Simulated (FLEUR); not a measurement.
## Magnetic state of CaRhO3 from several starts

Does CaRhO3 prefer parallel or opposed moments?

Method: PBE with U = 2 eV on Rh d; all-electron FLAPW, Dirac cores, scalar-relativistic bands, in FLEUR MaX-R8.1.

This is a report of a sequence of runs, with most program output left out.

## (1) The structure

The structure is orthorhombic, space group Cmcm (No. 63). The conventional cell has a = 3.113 Å, b = 9.802 Å, c = 7.298 Å, α = 90.00°, β = 90.00°, γ = 90.00°. Nearest to Ca lie 8 O at 2.31 to 2.51 Å. Nearest to Rh lie 6 O at 1.97 to 2.03 Å. O has 2 Rh at 1.97 Å and 2 Ca at 2.31 Å nearest. Nearest to O lie 2 Rh at 2.03 Å and 3 Ca at 2.44 to 2.51 Å. Farther neighbours and most contacts between anions are not listed.

Structure file:

```xyz
10
Lattice="1.5566 -4.9010 0.0000 1.5566 4.9010 0.0000 0.0000 0.0000 7.2976" Properties=species:S:1:pos:R:3 pbc="T T T"
Ca    1.5566   -2.4489    1.8244
Ca    1.5566    2.4489    5.4732
Rh    0.0000    0.0000    3.6488
Rh    0.0000    0.0000    0.0000
O     1.5566    4.1608    1.8244
O     1.5566   -4.1608    5.4732
O     1.5566    1.2408    3.2679
O     1.5566   -1.2408    4.0297
O     1.5566    1.2408    0.3809
O     1.5566   -1.2408    6.9167
```

The cell comes from a database of computed structures and need not be the stable phase.

## (2) Start 1: ferro ++

The parallel start is the test of whether parallel moments hold. A Hubbard U acts on the open shell, since semilocal functionals spread its electrons too much.

inpgen writes inp.xml from crystal.txt; cutoffs, mixing, functional, smearing and local orbitals are then set in the file. The k list default-1 (kpts.xml, not shown) is a Γ-centred 8×8×4 mesh; where the ranks do not divide the number of points, some are split in two of half the weight.

inp.xml reads:

```
<?xml version="1.0" encoding="UTF-8" standalone="no"?>
<fleurInput fleurInputVersion="0.39">
   <comment>
      CaRhO3
   </comment>
   <calculationSetup>
      <cutoffs Kmax="4.4" Gmax="13.2" GmaxXC="13.2" numbands="0"/>
      <scfLoop itmax="120" minDistance="0.0001" maxIterBroyd="15" imix="Anderson" alpha="0.05" precondParam="0.0" spinf="2.0" sdNocoIR="T"/>
      <coreElectrons ctail="T" frcor="F" kcrel="0" coretail_lmax="0"/>
      <xcFunctional name="pbe" relativisticCorrections="F"/>
      <magnetism jspins="2"/>
      <soc l_soc="F" theta="0.0" phi="0.0" spav="F"/>
      <expertModes spex="0" secvar="F"/>
      <geometryOptimization l_f="F" forcealpha="1.0" forcemix="BFGS" epsdisp="0.00001" epsforce="0.00001"/>
      <ldaU l_linMix="F" mixParam="0.05" spinf="1.0"/>
   </calculationSetup>
   <cell>
      <bzIntegration valenceElectrons="86.0" mode="hist" fermiSmearingEnergy="0.00183747">
         <kPointListSelection listName="default-1"/>
         <xi:include xmlns:xi="http://www.w3.org/2001/XInclude" href="kpts.xml"> </xi:include>
      </bzIntegration>
      <xi:include xmlns:xi="http://www.w3.org/2001/XInclude" href="sym.xml"> </xi:include>
      <bulkLattice scale="1.0">
         <bravaisMatrix>
            <row-1>    2.9414927139863130    -9.2614739162142943     0.0000000000000000</row-1>
            <row-2>    2.9414927139863130     9.2614739162142943     0.0000000000000000</row-2>
            <row-3>    0.0000000000000000     0.0000000000000000    13.7904390620822781</row-3>
         </bravaisMatrix>
      </bulkLattice>
   </cell>
   <atomSpecies>
      <species name="Calcium (Ca)" element="Ca" atomicNumber="20">
         <mtSphere radius="2.8" gridPoints="925" logIncrement="0.013"/>
         <atomicCutoffs lmax="10" lnonsphr="8"/>
         <electronConfig flipSpins="F">
            <coreConfig>(1s1/2) (2s1/2) (2p1/2) (2p3/2)</coreConfig>
            <valenceConfig>(3s1/2) (3p1/2) (3p3/2) (4s1/2)</valenceConfig>
         </electronConfig>
         <energyParameters s="4" p="4" d="3" f="4"/>
         <lo type="SCLO" l="0" n="3" eDeriv="0"/>
         <lo type="SCLO" l="1" n="3" eDeriv="0"/>
      </species>
      <species name="Rhodium (R1.002" element="Rh" atomicNumber="45">
         <mtSphere radius="2.32" gridPoints="767" logIncrement="0.017"/>
         <atomicCutoffs lmax="8" lnonsphr="6"/>
         <electronConfig flipSpins="F">
            <coreConfig>(1s1/2) (2s1/2) (2p1/2) (2p3/2) (3s1/2) (3p1/2) (3p3/2) (4s1/2) (3d3/2) (3d5/2)</coreConfig>
            <valenceConfig>(4p1/2) (4p3/2) (5s1/2) (4d3/2) (4d5/2)</valenceConfig>
            <stateOccupation state="(5s1/2)" spinUp="0.5" spinDown="0.5"/>
            <stateOccupation state="(4d3/2)" spinUp="1.6" spinDown="1.6"/>
            <stateOccupation state="(4d5/2)" spinUp="2.901" spinDown="1.899"/>
         </electronConfig>
         <energyParameters s="5" p="5" d="4" f="4"/>
         <ldaU l="2" U="2.0" J="0.0" l_amf="F"/>
         <lo type="SCLO" l="1" n="4" eDeriv="0"/>
      </species>
      <species name="Oxygen (O)" element="O" atomicNumber="8">
         <mtSphere radius="1.31" gridPoints="433" logIncrement="0.024"/>
         <atomicCutoffs lmax="6" lnonsphr="4"/>
         <electronConfig flipSpins="F">
            <coreConfig>(1s1/2)</coreConfig>
            <valenceConfig>(2s1/2) (2p1/2) (2p3/2)</valenceConfig>
            <stateOccupation state="(2p1/2)" spinUp="0.666667" spinDown="0.666667"/>
            <stateOccupation state="(2p3/2)" spinUp="1.333333" spinDown="1.333333"/>
         </electronConfig>
         <energyParameters s="2" p="2" d="3" f="4"/>
      </species>
   </atomSpecies>
   <atomGroups>
      <atomGroup species="Calcium (Ca)">
         <relPos label="                   1">-.2501629700 .2501629700 1.000/4.000</relPos>
         <relPos label="                   2">.2501629700 -.2501629700 -1.000/4.000</relPos>
         <force calculate="T" relaxXYZ="TTT"/>
      </atomGroup>
      <atomGroup species="Rhodium (R1.002">
         <relPos label="                   3">.0000000000 .0000000000 1.000/2.000</relPos>
         <relPos label="                   4">.0000000000 .0000000000 .0000000000</relPos>
         <force calculate="T" relaxXYZ="TTT"/>
      </atomGroup>
      <atomGroup species="Oxygen (O)">
         <relPos label="                   5">.0755089500 -.0755089500 1.000/4.000</relPos>
         <relPos label="                   6">-.0755089500 .0755089500 -1.000/4.000</relPos>
         <force calculate="T" relaxXYZ="TTT"/>
      </atomGroup>
      <atomGroup species="Oxygen (O)">
         <relPos label="                   7">.3734113300 -.3734113300 .4478044100</relPos>
         <relPos label="                   8">-.3734113300 .3734113300 -.4478044100</relPos>
         <relPos label="                   9">.3734113300 -.3734113300 .0521955900</relPos>
         <relPos label="                  10">-.3734113300 .3734113300 -.0521955900</relPos>
         <force calculate="T" relaxXYZ="TTT"/>
      </atomGroup>
   </atomGroups>
   <output dos="F" band="F" slice="F">
      <bandDOS minEnergy="-.5*Htr" maxEnergy="0.5*Htr" sigma="0.015" storeEVData="T"/>
      <plotting iplot="0" polar="F">
         <plot TwoD="T" vec1="  1.0  0.0  0.0" vec2="  0.0  1.0  0.0" vec3="  0.0  0.0  1.0" zero="  0.0  0.0  0.0" file="plot"/>
      </plotting>
      <moessbauerParams electricFieldGradient="F" isomerShift="F" coreHyperfine="F" valenceHyperfine="F"/>
   </output>
</fleurInput>
```

crystal.txt reads:

```
CaRhO3
&input film=F cartesian=F /
1.55657091030  -4.90096093590  0.00000000000
1.55657091030  4.90096093590  0.00000000000
0.00000000000  0.00000000000  7.29758608010
1.8897261246
1.0 1.0 1.0

10
20 0.74983703000  0.25016297000  0.25000000000
20 0.25016297000  0.74983703000  0.75000000000
45 0.00000000000  0.00000000000  0.50000000000 : 1.002
45 0.00000000000  0.00000000000  0.00000000000 : 1.002
8 0.07550895000  0.92449105000  0.25000000000
8 0.92449105000  0.07550895000  0.75000000000
8 0.37341133000  0.62658867000  0.44780441000
8 0.62658867000  0.37341133000  0.55219559000
8 0.37341133000  0.62658867000  0.05219559000
8 0.62658867000  0.37341133000  0.94780441000

&kpt div1=8 div2=8 div3=4 gamma=T /
```

Started as:

```bash
OMP_NUM_THREADS=1 inpgen -f crystal.txt > inpgen.log  # inp.xml is then edited as shown
OMP_NUM_THREADS=1 mpirun -n 8 fleur_MPI > fleur.log
```

Run time: 7.3 min. Hardware: 8 MPI ranks of Arm Neoverse V1, shared host; peak memory 1.2 GiB; 58 min of CPU time.

Spin moment in the muffin-tin sphere by atom:

```
atom  spin moment in the muffin-tin sphere (μB)
 Ca1                                      0.019
 Ca2                                      0.019
 Rh3                                      0.572
 Rh4                                      0.572
  O5                                      0.136
  O6                                      0.136
  O7                                      0.083
  O8                                      0.083
  O9                                      0.083
 O10                                      0.083
```

This step gave:

```
free energy                                                       : -309742.2277 eV
program's band gap on this mesh (in a metal only a level spacing) : 8.44e-5 eV
magnetization                                                     : 2.000 μB
final state                                                       : ferromagnetic
```

After 30 cycles the largest moment stands at 0.572 μB.

## (3) Run 2 (antiferro +-)

Another pattern of signs weighs the neighbour shells otherwise.

Changes to inp.xml since step 2:

```diff
@@ -56,2 +56,16 @@
       </species>
+      <species name="Rhodium (R-1.002" element="Rh" atomicNumber="45">
+         <mtSphere radius="2.32" gridPoints="767" logIncrement="0.017"/>
+         <atomicCutoffs lmax="8" lnonsphr="6"/>
+         <electronConfig flipSpins="F">
+            <coreConfig>(1s1/2) (2s1/2) (2p1/2) (2p3/2) (3s1/2) (3p1/2) (3p3/2) (4s1/2) (3d3/2) (3d5/2)</coreConfig>
+            <valenceConfig>(4p1/2) (4p3/2) (5s1/2) (4d3/2) (4d5/2)</valenceConfig>
+            <stateOccupation state="(5s1/2)" spinUp="0.5" spinDown="0.5"/>
+            <stateOccupation state="(4d3/2)" spinUp="1.6" spinDown="1.6"/>
+            <stateOccupation state="(4d5/2)" spinUp="1.899" spinDown="2.901"/>
+         </electronConfig>
+         <energyParameters s="5" p="5" d="4" f="4"/>
+         <ldaU l="2" U="2.0" J="0.0" l_amf="F"/>
+         <lo type="SCLO" l="1" n="4" eDeriv="0"/>
+      </species>
       <species name="Oxygen (O)" element="O" atomicNumber="8">
@@ -76,2 +90,5 @@
          <relPos label="                   3">.0000000000 .0000000000 1.000/2.000</relPos>
+         <force calculate="T" relaxXYZ="TTT"/>
+      </atomGroup>
+      <atomGroup species="Rhodium (R-1.002">
          <relPos label="                   4">.0000000000 .0000000000 .0000000000</relPos>
@@ -87,2 +104,5 @@
          <relPos label="                   8">-.3734113300 .3734113300 -.4478044100</relPos>
+         <force calculate="T" relaxXYZ="TTT"/>
+      </atomGroup>
+      <atomGroup species="Oxygen (O)">
          <relPos label="                   9">.3734113300 -.3734113300 .0521955900</relPos>
```

Changes to crystal.txt since step 2:

```diff
@@ -12,3 +12,3 @@
 45 0.00000000000  0.00000000000  0.50000000000 : 1.002
-45 0.00000000000  0.00000000000  0.00000000000 : 1.002
+45 0.00000000000  0.00000000000  0.00000000000 : -1.002
 8 0.07550895000  0.92449105000  0.25000000000
```

Wall time 8.8 min (8 MPI ranks); peak memory 1.6 GiB; 70 min of CPU time.

Spin moment in the muffin-tin sphere by atom:

```
atom  spin moment in the muffin-tin sphere (μB)
 Ca1                                      0.000
 Ca2                                      0.000
 Rh3                                      0.546
 Rh4                                     -0.546
  O5                                      0.000
  O6                                      0.000
  O7                                      0.057
  O8                                      0.057
  O9                                     -0.057
 O10                                     -0.057
```

Read from the output:

| Item | Value |
| --- | --- |
| free energy | -309742.1657 eV |
| program's band gap on this mesh (in a metal only a level spacing) | 8.52e-7 eV |
| magnetization | 0 μB |
| final state | antiferromagnetic |

It lies 31.0 meV a seeded atom over the first start, and its largest moment is 0.546 μB against 0.572 μB.

## (4) The states side by side

Free energies are divided by the number of seeded atoms.

Orders:

```
       start        final state  typed order kept  energy over the lowest (meV a seeded atom)  largest sphere moment (μB)  net moment (μB a primitive cell)  mesh matched  CPU time (s)
    ferro ++      ferromagnetic               yes                                           0                      0.5718                                 2           yes          3481
antiferro +-  antiferromagnetic               yes                                       31.01                      0.5457                                 0           yes          4216
```

## (5) Spin–orbit coupling, moments along [001]

Spin–orbit coupling ties the spins to the lattice and lets orbital moments form.

A new self-consistent run of the start ferro ++, with the moments along z.

Changes to inp.xml since step 2:

```diff
@@ -6,3 +6,3 @@
    <calculationSetup>
-      <cutoffs Kmax="4.4" Gmax="13.2" GmaxXC="13.2" numbands="0"/>
+      <cutoffs Kmax="4.4" Gmax="13.2" GmaxXC="13.2" numbands="286"/>
       <scfLoop itmax="120" minDistance="0.0001" maxIterBroyd="15" imix="Anderson" alpha="0.05" precondParam="0.0" spinf="2.0" sdNocoIR="T"/>
@@ -11,3 +11,3 @@
       <magnetism jspins="2"/>
-      <soc l_soc="F" theta="0.0" phi="0.0" spav="F"/>
+      <soc l_soc="T" theta="0.0" phi="0.0" spav="F"/>
       <expertModes spex="0" secvar="F"/>
```

Changes to crystal.txt since step 2:

```diff
@@ -20,2 +20,3 @@
 
+&soc 0.0000000 0.0000000 /
 &kpt div1=8 div2=8 div3=4 gamma=T /
```

Run time: 46 min. Hardware: 8 MPI ranks; peak memory 3.7 GiB; 6.1 h of CPU time.

Spin moment in the muffin-tin sphere by atom:

```
atom  spin moment in the muffin-tin sphere (μB)
 Ca1                                      0.019
 Ca2                                      0.019
 Rh3                                      0.572
 Rh4                                      0.572
  O5                                      0.130
  O6                                      0.130
  O7                                      0.083
  O8                                      0.083
  O9                                      0.083
 O10                                      0.083
```

Read from the output:

```
free energy                                                       : -309742.5234 eV
program's band gap on this mesh (in a metal only a level spacing) : 0 eV
magnetization                                                     : 1.988 μB
final state                                                       : ferromagnetic
orbital moment along the spin                                     : 0.1696 μB
```

Orbital moment in the sphere, along the spin axis by atom:

```
atom  orbital moment in the sphere, along the spin axis (μB)
 Ca1                                                  -0.004
 Ca2                                                  -0.004
 Rh3                                                   0.170
 Rh4                                                   0.170
  O5                                                   0.024
  O6                                                   0.024
  O7                                                   0.002
  O8                                                   0.002
  O9                                                   0.002
 O10                                                   0.002
```

## (6) What came out

```json
{
 "lowest state found": "ferromagnetic (typed ferro ++)",
 "largest site spin moment": "0.572 μB",
 "next finished state": "antiferromagnetic, 31.0 meV a seeded atom higher",
 "orbital moment on the atom of largest spin, along its spin (spin–orbit run)": "0.170 μB"
}
```

**Reading.** The lowest state found is ferromagnetic, reached from the start ferro ++, with moments up to 0.572 μB. The next finished state costs 31 meV a seeded atom. The orbital moment is parallel to the spin. Only 2 starts were tried; other patterns of signs, canted and longer-period orders were not.

[Logs and program files are shortened in this print: banners, set-up blocks, solver, clock and traceback lines can be left out without a mark of their own.]

[Logs are printed without paths, hosts, clocks, repeated set-up lines and the standing remarks that a program may print on its own settings, such as how far it seeks lower states.]

[Hosts, paths, dates, database ids (printed as entryN), source tags and the programs' standing remarks are cut or masked in the printed files.]

[Where a cell is said to come from a database of computed structures, the database is the Materials Project.]
